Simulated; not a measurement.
**The hydrogen interstitial H_i (antibonding, by N) in GaN (P6_3mc) at charge +1**

Wanted: the geometry of H_i (antibonding, by N) at charge +1 in GaN (P6_3mc), and the states that it brings. We take a cell of 72 host atoms with 1 H put in.

Main program and level: unnamed code; plane-wave PAW DFT, PBE; relaxation and single points of a defect supercell at fixed charge in a uniform background.

### Step 1. The starting structure

The cell holds 73 atoms: 36 Ga, 36 N and 1 H. Its edges and angles: a = 9.656 Å, b = 9.656 Å, c = 10.487 Å, α = 90.0°, β = 90.0°, γ = 120.0°. It derives from GaN (space group P6_3mc). Nearest the centre at fractional (0.614, 0.562, 0.405): H73 at 0.00 Å, N35 at 1.04 Å, Ga58 at 1.89 Å, Ga34 at 1.89 Å, Ga33 at 1.91 Å, N67 at 2.44 Å, N43 at 2.44 Å, N60 at 2.79 Å. The cell carries charge +1.

Structure file:

```xyz
73
Lattice="9.6559 0.0000 0.0000 -4.8279 8.3622 0.0000 0.0000 0.0000 10.4871" Properties=species:S:1:pos:R:3 pbc="T T T"
Ga    1.6093    0.9291    2.6172
Ga    0.0000    1.8583    5.2390
N     1.6093    0.9291    4.5926
N     0.0000    1.8583    1.9709
Ga    1.6093    0.9291    7.8608
Ga    0.0000    1.8583   10.4825
N     1.6093    0.9291    9.8362
N     0.0000    1.8583    7.2144
Ga    0.0000    3.7165    2.6172
Ga   -1.6093    4.6457    5.2390
N     0.0000    3.7165    4.5926
N    -1.6093    4.6457    1.9709
Ga    0.0000    3.7165    7.8608
Ga   -1.6093    4.6457   10.4825
N     0.0000    3.7165    9.8362
N    -1.6093    4.6457    7.2144
Ga   -1.6093    6.5040    2.6172
Ga   -3.2186    7.4331    5.2390
N    -1.6093    6.5040    4.5926
N    -3.2186    7.4331    1.9709
Ga   -1.6093    6.5040    7.8608
Ga   -3.2186    7.4331   10.4825
N    -1.6093    6.5040    9.8362
N    -3.2186    7.4331    7.2144
Ga    4.8279    0.9291    2.6172
Ga    3.2186    1.8583    5.2390
N     4.8279    0.9291    4.5926
N     3.2186    1.8583    1.9709
Ga    4.8279    0.9291    7.8608
Ga    3.2186    1.8583   10.4825
N     4.8279    0.9291    9.8362
N     3.2186    1.8583    7.2144
Ga    3.2186    3.7165    2.6172
Ga    1.6093    4.6457    5.2390
N     3.2186    3.7165    4.5926
N     1.6093    4.6457    1.9709
Ga    3.2186    3.7165    7.8608
Ga    1.6093    4.6457   10.4825
N     3.2186    3.7165    9.8362
N     1.6093    4.6457    7.2144
Ga    1.6093    6.5040    2.6172
Ga    0.0000    7.4331    5.2390
N     1.6093    6.5040    4.5926
N     0.0000    7.4331    1.9709
Ga    1.6093    6.5040    7.8608
Ga    0.0000    7.4331   10.4825
N     1.6093    6.5040    9.8362
N     0.0000    7.4331    7.2144
Ga    8.0466    0.9291    2.6172
Ga    6.4372    1.8583    5.2390
N     8.0466    0.9291    4.5926
N     6.4372    1.8583    1.9709
Ga    8.0466    0.9291    7.8608
Ga    6.4372    1.8583   10.4825
N     8.0466    0.9291    9.8362
N     6.4372    1.8583    7.2144
Ga    6.4372    3.7165    2.6172
Ga    4.8279    4.6457    5.2390
N     6.4372    3.7165    4.5926
N     4.8279    4.6457    1.9709
Ga    6.4372    3.7165    7.8608
Ga    4.8279    4.6457   10.4825
N     6.4372    3.7165    9.8362
N     4.8279    4.6457    7.2144
Ga    4.8279    6.5040    2.6172
Ga    3.2186    7.4331    5.2390
N     4.8279    6.5040    4.5926
N     3.2186    7.4331    1.9709
Ga    4.8279    6.5040    7.8608
Ga    3.2186    7.4331   10.4825
N     4.8279    6.5040    9.8362
N     3.2186    7.4331    7.2144
H     3.2186    4.6986    4.2516
```

Known beforehand: the electronic dielectric constant, (5.83, 5.83, 6.02), and the static one, (10.10, 10.10, 11.19), computed on the host (DFPT, PBEsol, on the r2SCAN cell), and a cell off the functional's own equilibrium shifts the ionic part.

The cell's shortest repeat is 9.7 Å.

### Step 2. Geometry, PBE

Each atom starts 0.05 Å or so off its site in a random direction: a symmetric start keeps its symmetry, and would miss off-centre moves and Jahn–Teller distortions. Forces are taken at the zone centre alone. The cell holds 1 electron fewer than the neutral one, with a uniform background that keeps it neutral on the whole.

Contents of qp1.relax_smeared/input.yaml:

```yaml
crystal:
  lattice:
    - [3.21862135, 0.0, 0.0]
    - [-1.60931067, 2.78740785, 0.0]
    - [0.0, 0.0, 5.243534]
  atoms:
    - { symbol: Ga, position: [0.66666667, 0.33333333, 0.49913687] }
    - { symbol: Ga, position: [0.33333333, 0.66666667, 0.99913687] }
    - { symbol: "N", position: [0.66666667, 0.33333333, 0.87586313] }
    - { symbol: "N", position: [0.33333333, 0.66666667, 0.37586313] }
  supercell: [3, 3, 2]
  defects:
    - { interstitial: { symbol: H, position: [0.614274, 0.561881, 0.405413] } }
total_charge: 1
basis:
  ecutwfc: 420
  xc_grid: 2
hamiltonian:
  xc: pbe
  pseudopotentials: { kind: paw, paw: { folder: soft_1 } }
kpoints:
  mp_grid: { grid: [1, 1, 1] }
scf:
  occupations: { method: fermi_dirac, width: 0.01 }
  max_iter: 80
output:
  forces: true
  charged_corrections: { epsilon: [5.83, 5.83, 6.02], static_epsilon: [10.1, 10.1, 11.19] }
relax:
  f_tol: 0.01
  max_steps: 80
  random_displacement: { amplitude: 0.05, seed: 4129 }
checkpoint:
  write: "../qp1.relax_smeared.run"
  compress: false
  write_wavefunctions: true
  write_every: 100000
```

Run with:

```
$ dft run input.yaml --threads 4 --pin off --max-ram 11304MiB --backend cpu --events-out ev --progress --plain --runs-dir out
```

Numbers of over 12 decimals in the logs are rounded to 6 here.

Output:

```text
[... repeated set-up lines and file paths are left out, and long positions are rounded to six places ...]
Engine: dft, aarch64-unknown-linux-gnu
Pseudopotentials: kind: paw
Pseudopotential: Ga, paw, valence charge 13, recommended cutoff 420 eV (normal), soft_1/Ga.paw
Pseudopotential: N, paw, valence charge 5, recommended cutoff 420 eV (normal), soft_1/N.paw
Pseudopotential: H, paw, valence charge 1, recommended cutoff 420 eV (normal), soft_1/H.paw
Functional definition: PBE
  parameter kappa = 0.804
  parameter beta = 0.066725
  exchange = pbe_x(kappa = kappa, mu = beta*pi^2/3)
  correlation = pbe_c(beta = beta)
Crystal: 73 atoms, lattice volume = 846.773 Å³
Basis set: ecut = 420 eV, 16529 PW (Γ), exchange–correlation on 144×144×144 points (8 copies of the dense FFT grid, shifted against one another)
Bands: 397, of which v1, the nominal top of the filled ones, is band 324 counted from 1 (323 counted from 0)
Symmetry: 1 space group operations
k-points: 1
Non-local potential: Ga, projectors of the file, l = 0: 2, l = 1: 2, l = 2: 3, l = 3: 1
Non-local potential: N, projectors of the file, l = 0: 2, l = 1: 2, l = 2: 1
Non-local potential: H, projectors of the file, l = 0: 2, l = 1: 1
PAW form: soft (Blöchl's): semilocal exchange-correlation on the pseudo side does not see the compensation charge
PAW one-centre angular grid: Ga, 590 points (default); XC on 64 Gauss nodes
PAW one-centre angular grid: N, 110 points (default); XC on 64 Gauss nodes
PAW one-centre angular grid: H, 110 points (default); XC on 64 Gauss nodes
Initial density: superposition of atomic densities (chi_scale 0.1, normalization cell, long waves kept (reshape's long-wave potential 0.05 eV rms))
Initial wavefunctions: pseudopotential atomic-orbital guess
Functional: x = pbe(κ = 0.804, μ = 0.219515), c = pbe(β = 0.066725)
SCF iter   1: F=—  HF=-150090.328178 eV  |F-HF|=—  |Δ(HF+E_count)|=         —  Δρ=1.17e-1  dr2=9.93e1  ethr=3.10e-3  ⟨swp⟩=4.0  Hψ=1224  notcnv=0  defer=3
preconditioner: auto → Resta (q_TF=auto, 2.609 Å⁻¹)  ε∞=4.8  [insulator: Δε(μ)=2.420 eV  Ē_g=16.739 eV  σ=0.010 eV  W_gap=1.00  n_scr=242 (ndim 8)  ℏωp=32.5 eV  f_vac=0.000  D(μ)=0.00/eV (n_scr^D=0)  ε∞_Penn≈4.8]
SCF iter   2: F=—  HF=-150064.749298 eV  |F-HF|=—  |Δ(HF+E_count)|=    2.56e1  Δρ=4.89e-2  dr2=1.13e1  ethr=3.10e-3  ⟨swp⟩=2.0  Hψ=787  notcnv=0  defer=67
SCF iter   3: F=—  HF=-150062.490887 eV  |F-HF|=—  |Δ(HF+E_count)|=    2.26e0  Δρ=1.95e-2  dr2=2.13e0  ethr=1.74e-3  ⟨swp⟩=2.0  Hψ=461  notcnv=0  defer=69
SCF iter   4: F=—  HF=-150062.249564 eV  |F-HF|=—  |Δ(HF+E_count)|=   2.41e-1  Δρ=2.97e-3  dr2=9.48e-2  ethr=3.29e-4  ⟨swp⟩=4.0  Hψ=657  notcnv=0  defer=69
SCF iter   5: F=—  HF=-150062.318133 eV  |F-HF|=—  |Δ(HF+E_count)|=   6.86e-2  Δρ=3.05e-3  dr2=3.75e-2  ethr=1.46e-5  ⟨swp⟩=3.0  Hψ=657  notcnv=0  defer=69
SCF iter   6: F=—  HF=-150062.302878 eV  |F-HF|=—  |Δ(HF+E_count)|=   1.53e-2  Δρ=3.67e-4  dr2=8.23e-4  ethr=5.79e-6  ⟨swp⟩=3.0  Hψ=658  notcnv=0  defer=69
SCF iter   7: F=—  HF=-150062.305312 eV  |F-HF|=—  |Δ(HF+E_count)|=   2.43e-3  Δρ=1.17e-4  dr2=9.74e-5  ethr=1.27e-7  ⟨swp⟩=2.0  Hψ=725  notcnv=0  defer=69
SCF iter   8: F=—  HF=-150062.305528 eV  |F-HF|=—  |Δ(HF+E_count)|=   2.16e-4  Δρ=3.49e-5  dr2=9.00e-6  ethr=1.50e-8  ⟨swp⟩=2.0  Hψ=650  notcnv=0  defer=69
SCF iter   9: F=—  HF=-150062.305542 eV  |F-HF|=—  |Δ(HF+E_count)|=   1.41e-5  Δρ=2.12e-5  dr2=2.14e-6  ethr=3.86e-10  ⟨swp⟩=5.0  Hψ=1502  notcnv=0
SCF iter  10: F=-150062.305540 eV  HF=-150062.305540 eV  |F-HF|=1.26e-7  |Δ(HF+E_count)|=   2.43e-6  Δρ=5.84e-6  dr2=2.31e-7  ethr=3.30e-10  ⟨swp⟩=4.0  Hψ=1372  notcnv=0
SCF 1 converged in 10 iterations: F = -150062.305540 eV  dr2 = 2.31e-7
  greatest PAW one-centre occupation: 0.996 electrons in one spin orbital (limit 2), on the Ga atom at site 57 (counted from 0), in its partial waves of l = 2
relax step   1: F+E_penalty+E_count = -150062.30553982 eV  Δ(F+E_penalty+E_count) = +0.000e0 eV  max|allowed force component| = 3.894e0 eV/Å  Δτ_max = 0.0000 Å  (10 SCF iters, dr2 threshold 2.50e-6 eV, accepted)
[... the SCF cycles and remarks between the steps are left out from here to the last step ...]
relax step   2: F+E_penalty+E_count = -150064.52784748 eV  Δ(F+E_penalty+E_count) = -2.222e0 eV  max|allowed force component| = 1.249e0 eV/Å  Δτ_max = 0.1556 Å  (7 SCF iters, dr2 threshold 1.00e-4 eV, accepted)
relax step   3: F+E_penalty+E_count = -150064.47284810 eV  Δ(F+E_penalty+E_count) = +5.500e-2 eV  max|allowed force component| = 8.902e0 eV/Å  Δτ_max = 0.1040 Å  (6 SCF iters, dr2 threshold 9.76e-5 eV, rejected (line search))
relax step   4: F+E_penalty+E_count = -150065.02046096 eV  Δ(F+E_penalty+E_count) = -4.926e-1 eV  max|allowed force component| = 3.328e-1 eV/Å  Δτ_max = 0.0506 Å  (9 SCF iters, accepted)
relax step   5: F+E_penalty+E_count = -150065.10486233 eV  Δ(F+E_penalty+E_count) = -8.440e-2 eV  max|allowed force component| = 7.621e-2 eV/Å  Δτ_max = 0.0738 Å  (6 SCF iters, dr2 threshold 7.86e-6 eV, accepted)
relax step   6: F+E_penalty+E_count = -150065.10779169 eV  Δ(F+E_penalty+E_count) = -2.929e-3 eV  max|allowed force component| = 5.925e-2 eV/Å  Δτ_max = 0.0448 Å  (7 SCF iters, dr2 threshold 3.63e-7 eV, accepted)
relax step   7: F+E_penalty+E_count = -150065.10912605 eV  Δ(F+E_penalty+E_count) = -1.334e-3 eV  max|allowed force component| = 1.833e-2 eV/Å  Δτ_max = 0.0116 Å  (6 SCF iters, dr2 threshold 2.19e-7 eV, accepted)
SCF iter   1: F=—  HF=-150065.109469 eV  |F-HF|=—  |Δ(HF+E_count)|=         —  Δρ=6.53e-4  dr2=1.69e-3  ethr=2.91e-6  ⟨swp⟩=5.0  Hψ=1106  notcnv=0  defer=53
SCF iter   2: F=—  HF=-150065.109109 eV  |F-HF|=—  |Δ(HF+E_count)|=   3.61e-4  Δρ=3.23e-4  dr2=4.20e-4  ethr=2.61e-7  ⟨swp⟩=2.0  Hψ=786  notcnv=0  defer=54
SCF iter   3: F=—  HF=-150065.109052 eV  |F-HF|=—  |Δ(HF+E_count)|=   5.68e-5  Δρ=4.21e-5  dr2=1.34e-5  ethr=6.49e-8  ⟨swp⟩=3.0  Hψ=659  notcnv=0  defer=54
SCF iter   4: F=—  HF=-150065.109408 eV  |F-HF|=—  |Δ(HF+E_count)|=   3.56e-4  Δρ=2.40e-5  dr2=5.18e-6  ethr=2.06e-9  ⟨swp⟩=2.0  Hψ=653  notcnv=0  defer=54
SCF iter   5: F=—  HF=-150065.109407 eV  |F-HF|=—  |Δ(HF+E_count)|=   9.88e-7  Δρ=3.94e-6  dr2=1.30e-7  ethr=7.99e-10  ⟨swp⟩=2.0  Hψ=653  notcnv=0  defer=54
SCF iter   6: F=-150065.109407 eV  HF=-150065.109407 eV  |F-HF|=6.88e-8  |Δ(HF+E_count)|=   7.64e-8  Δρ=2.80e-6  dr2=6.22e-8  ethr=1.54e-11  ⟨swp⟩=4.0  Hψ=1362  notcnv=0
SCF 8 converged in 6 iterations: F = -150065.109407 eV  dr2 = 6.22e-8
relax step   8: F+E_penalty+E_count = -150065.10940715 eV  Δ(F+E_penalty+E_count) = -2.811e-4 eV  max|allowed force component| = 7.118e-3 eV/Å  Δτ_max = 0.0107 Å  (6 SCF iters, accepted)
NSCF: frozen V_eff on 1 k-points
the band table was solved once a step of the walk had ended and its energy, with any forces and stress, was formed, with the checks that follow a solve (1362 applications of the Hamiltonian). They found nothing against the state; [...]
SCF converged after 6 iterations
Free energy (F): -150065.109407 eV
Harris-Foulkes:  -150065.109407 eV  (|F-HF|=6.88e-8)
Internal energy: -150065.109407 eV  (E = F + TS)
E sigma→0 (E₀):  -150065.109407 eV
Fermi energy:    10.177813 eV
--- Per-component energies (eV) ---
  E_band       = -414.619324
  E_kinetic    = 8656.075743
  E_local      = -51878.474060  (includes V_loc(G=0)·N_el)
  E_nonlocal   = -1966.953880
  E_hartree    = 32598.042064
  E_xc         = -4388.525362
  E_vxc        = -4694.482090  (∫ρ·V_xc dr)
  E_paw        = -76500.483432  (= ΣΔE_a)
  E_vpaw       = -15726.899334  (= ΣTr[D̂ρ^β])
  E_aug_tail   = 0.027676  (compensation charges beyond the density's cutoff)
  E_ewald      = -56584.818156
  E_smearing   = -0.000000  (= −TS)
  E_closure    = 0.000000  (closes the sum)
  E_deformation_potential = 17.533177  (in the stress; not in F)
  Σ components = -150065.109407   (vs F -150065.109407, Δ=0.00e0)
--- Forces (eV/Å), atoms counted from 1 ---
  atom   1  Ga     0.00046810    -0.00007053    -0.00033969
  atom   2  Ga    -0.00006904     0.00002579     0.00040412
  [... 30 atoms left out ...]
  atom  33  Ga     0.00043526    -0.00171124    -0.00438696
  atom  34  Ga     0.00492578    -0.00224210    -0.00711656
  atom  35  N      0.00006741    -0.00525513     0.00632570
  atom  36  N     -0.00121476     0.00070311    -0.00521068
  [... 6 atoms left out ...]
  atom  43  N     -0.00656064     0.00551468     0.00232452
  [... 14 atoms left out ...]
  atom  58  Ga    -0.00544468    -0.00180984    -0.00705180
  [... 1 atom left out ...]
  atom  60  N      0.00109897    -0.00002861    -0.00542337
  [... 5 atoms left out ...]
  atom  66  Ga    -0.00008896    -0.00043547    -0.00076804
  atom  67  N      0.00665512     0.00586101     0.00281381
  [... 5 atoms left out ...]
  atom  73  H      0.00038123     0.00022007     0.00543597
  max |Σ_I F_I| component: 1.01e-4 eV/Å
--- Charged-cell corrections in eV (Makov–Payne, q = +1.000 e, ε = [10.100, 10.100, 11.190]) ---
  F (periodic)     = -150065.109407  (uncorrected; the corrections below are reported, never added to it)
  E_corr1          = +0.207538  (monopole, q²α_M/2ε̄L, of the cell on which ε is isotropic)
  F Makov-Payne    = -150064.901869  (F + E_corr1; no measured alignment; for a localised charge, not one spread in a band: unchecked)
  no potential alignment in this run, which stands beside a crystal: run the host's input off dft write-host-input, and read the two finished runs by dft place-levels (neither reads a slab, a wire or a sheet, whose cell leaves a vacuum)
--- Band table (eV) ---
  k-point 0: bands = ["-7.1081", "-6.3559", "-5.9440", "-5.9306", [... 389 left out ...] "17.7028", "18.0738", "18.1149", "18.1496"]
--- Relaxed structure (8 steps of the walk, 7 accepted, 0 SCFs on fresh bases) ---
  F+E_penalty+E_count = -150065.10940715 eV   max|allowed force component| = 7.118e-3 eV/Å
  atoms:
    - { symbol: Ga, position: [0.220054, 0.109238, 0.247661] }
    - { symbol: Ga, position: [0.108431, 0.221053, 0.500264] }
    [... 30 atoms left out ...]
    - { symbol: Ga, position: [0.552210, 0.438442, 0.234821] }
    - { symbol: Ga, position: [0.432029, 0.557473, 0.506420] }
    - { symbol: N, position: [0.567493, 0.468983, 0.429183] }
    - { symbol: N, position: [0.442562, 0.553638, 0.186050] }
    [... 6 atoms left out ...]
    - { symbol: N, position: [0.553278, 0.776248, 0.438216] }
    [... 14 atoms left out ...]
    - { symbol: Ga, position: [0.791451, 0.557465, 0.506414] }
    [... 1 atom left out ...]
    - { symbol: N, position: [0.777063, 0.553646, 0.186053] }
    [... 5 atoms left out ...]
    - { symbol: Ga, position: [0.776969, 0.887925, 0.500897] }
    - { symbol: N, position: [0.888974, 0.776242, 0.438210] }
    [... 5 atoms left out ...]
    - { symbol: H, position: [0.626020, 0.586058, 0.398104] }
```

The job ended after 61 s (4 threads of Arm Neoverse V2, shared host; peak memory 1.4 GiB).

Relaxation path:

```
step  energy less that of the first step (eV)  largest force component (eV/Å)
   1                                   0.0000                          3.8944
   2                                  -2.2223                          1.2494
   3                                  -2.1673                          8.9016
   4                                  -2.7149                          0.3328
   5                                  -2.7993                          0.0762
   6                                  -2.8023                          0.0592
   7                                  -2.8036                          0.0183
   8                                  -2.8039                          0.0071
```

Relaxation step 3 was tried and not accepted.

The atoms that moved most (Å, from the sites as typed, ahead of the random displacement, the mean shift of all atoms taken out):

```
atom      dx      dy      dz  length
 N35   0.000   0.209  -0.088   0.226
 H73   0.000   0.206  -0.072   0.218
Ga33   0.000  -0.047  -0.150   0.158
Ga58   0.126   0.019   0.076   0.148
Ga34  -0.126   0.019   0.076   0.148
Ga26   0.000  -0.117   0.042   0.124
 N28   0.000  -0.038  -0.022   0.044
 N64   0.014  -0.001   0.031   0.034
```

The largest force component ends at 0.0071 eV/Å, within the tolerance of 0.01 eV/Å. The energy fell by 2.80 eV, counted from the randomly displaced start.

Neighbours of H73 at the end:

```
atom  distance (Å)
 N35         1.032
Ga34         2.088
Ga58         2.088
Ga33         2.111
 N43         2.309
 N67         2.309
Ga66         2.745
Ga41         2.758
Ga65         2.758
 N60         2.762
 N36         2.762
```

[end of part 1 of 2]

[Logs are printed without paths, hosts, clocks, repeated set-up lines and the standing remarks that a program may print on its own settings, such as how far it seeks lower states.]

[Hosts, paths, dates, database ids (printed as entryN), source tags and the programs' standing remarks are cut or masked in the printed files.]

[A defect's name tells the site on which it was built; relaxed atoms can leave that site.]

[For some hosts the program warned that the k-mesh of the response run may be too coarse for force constants and the static dielectric constant; such warnings are not shown here.]
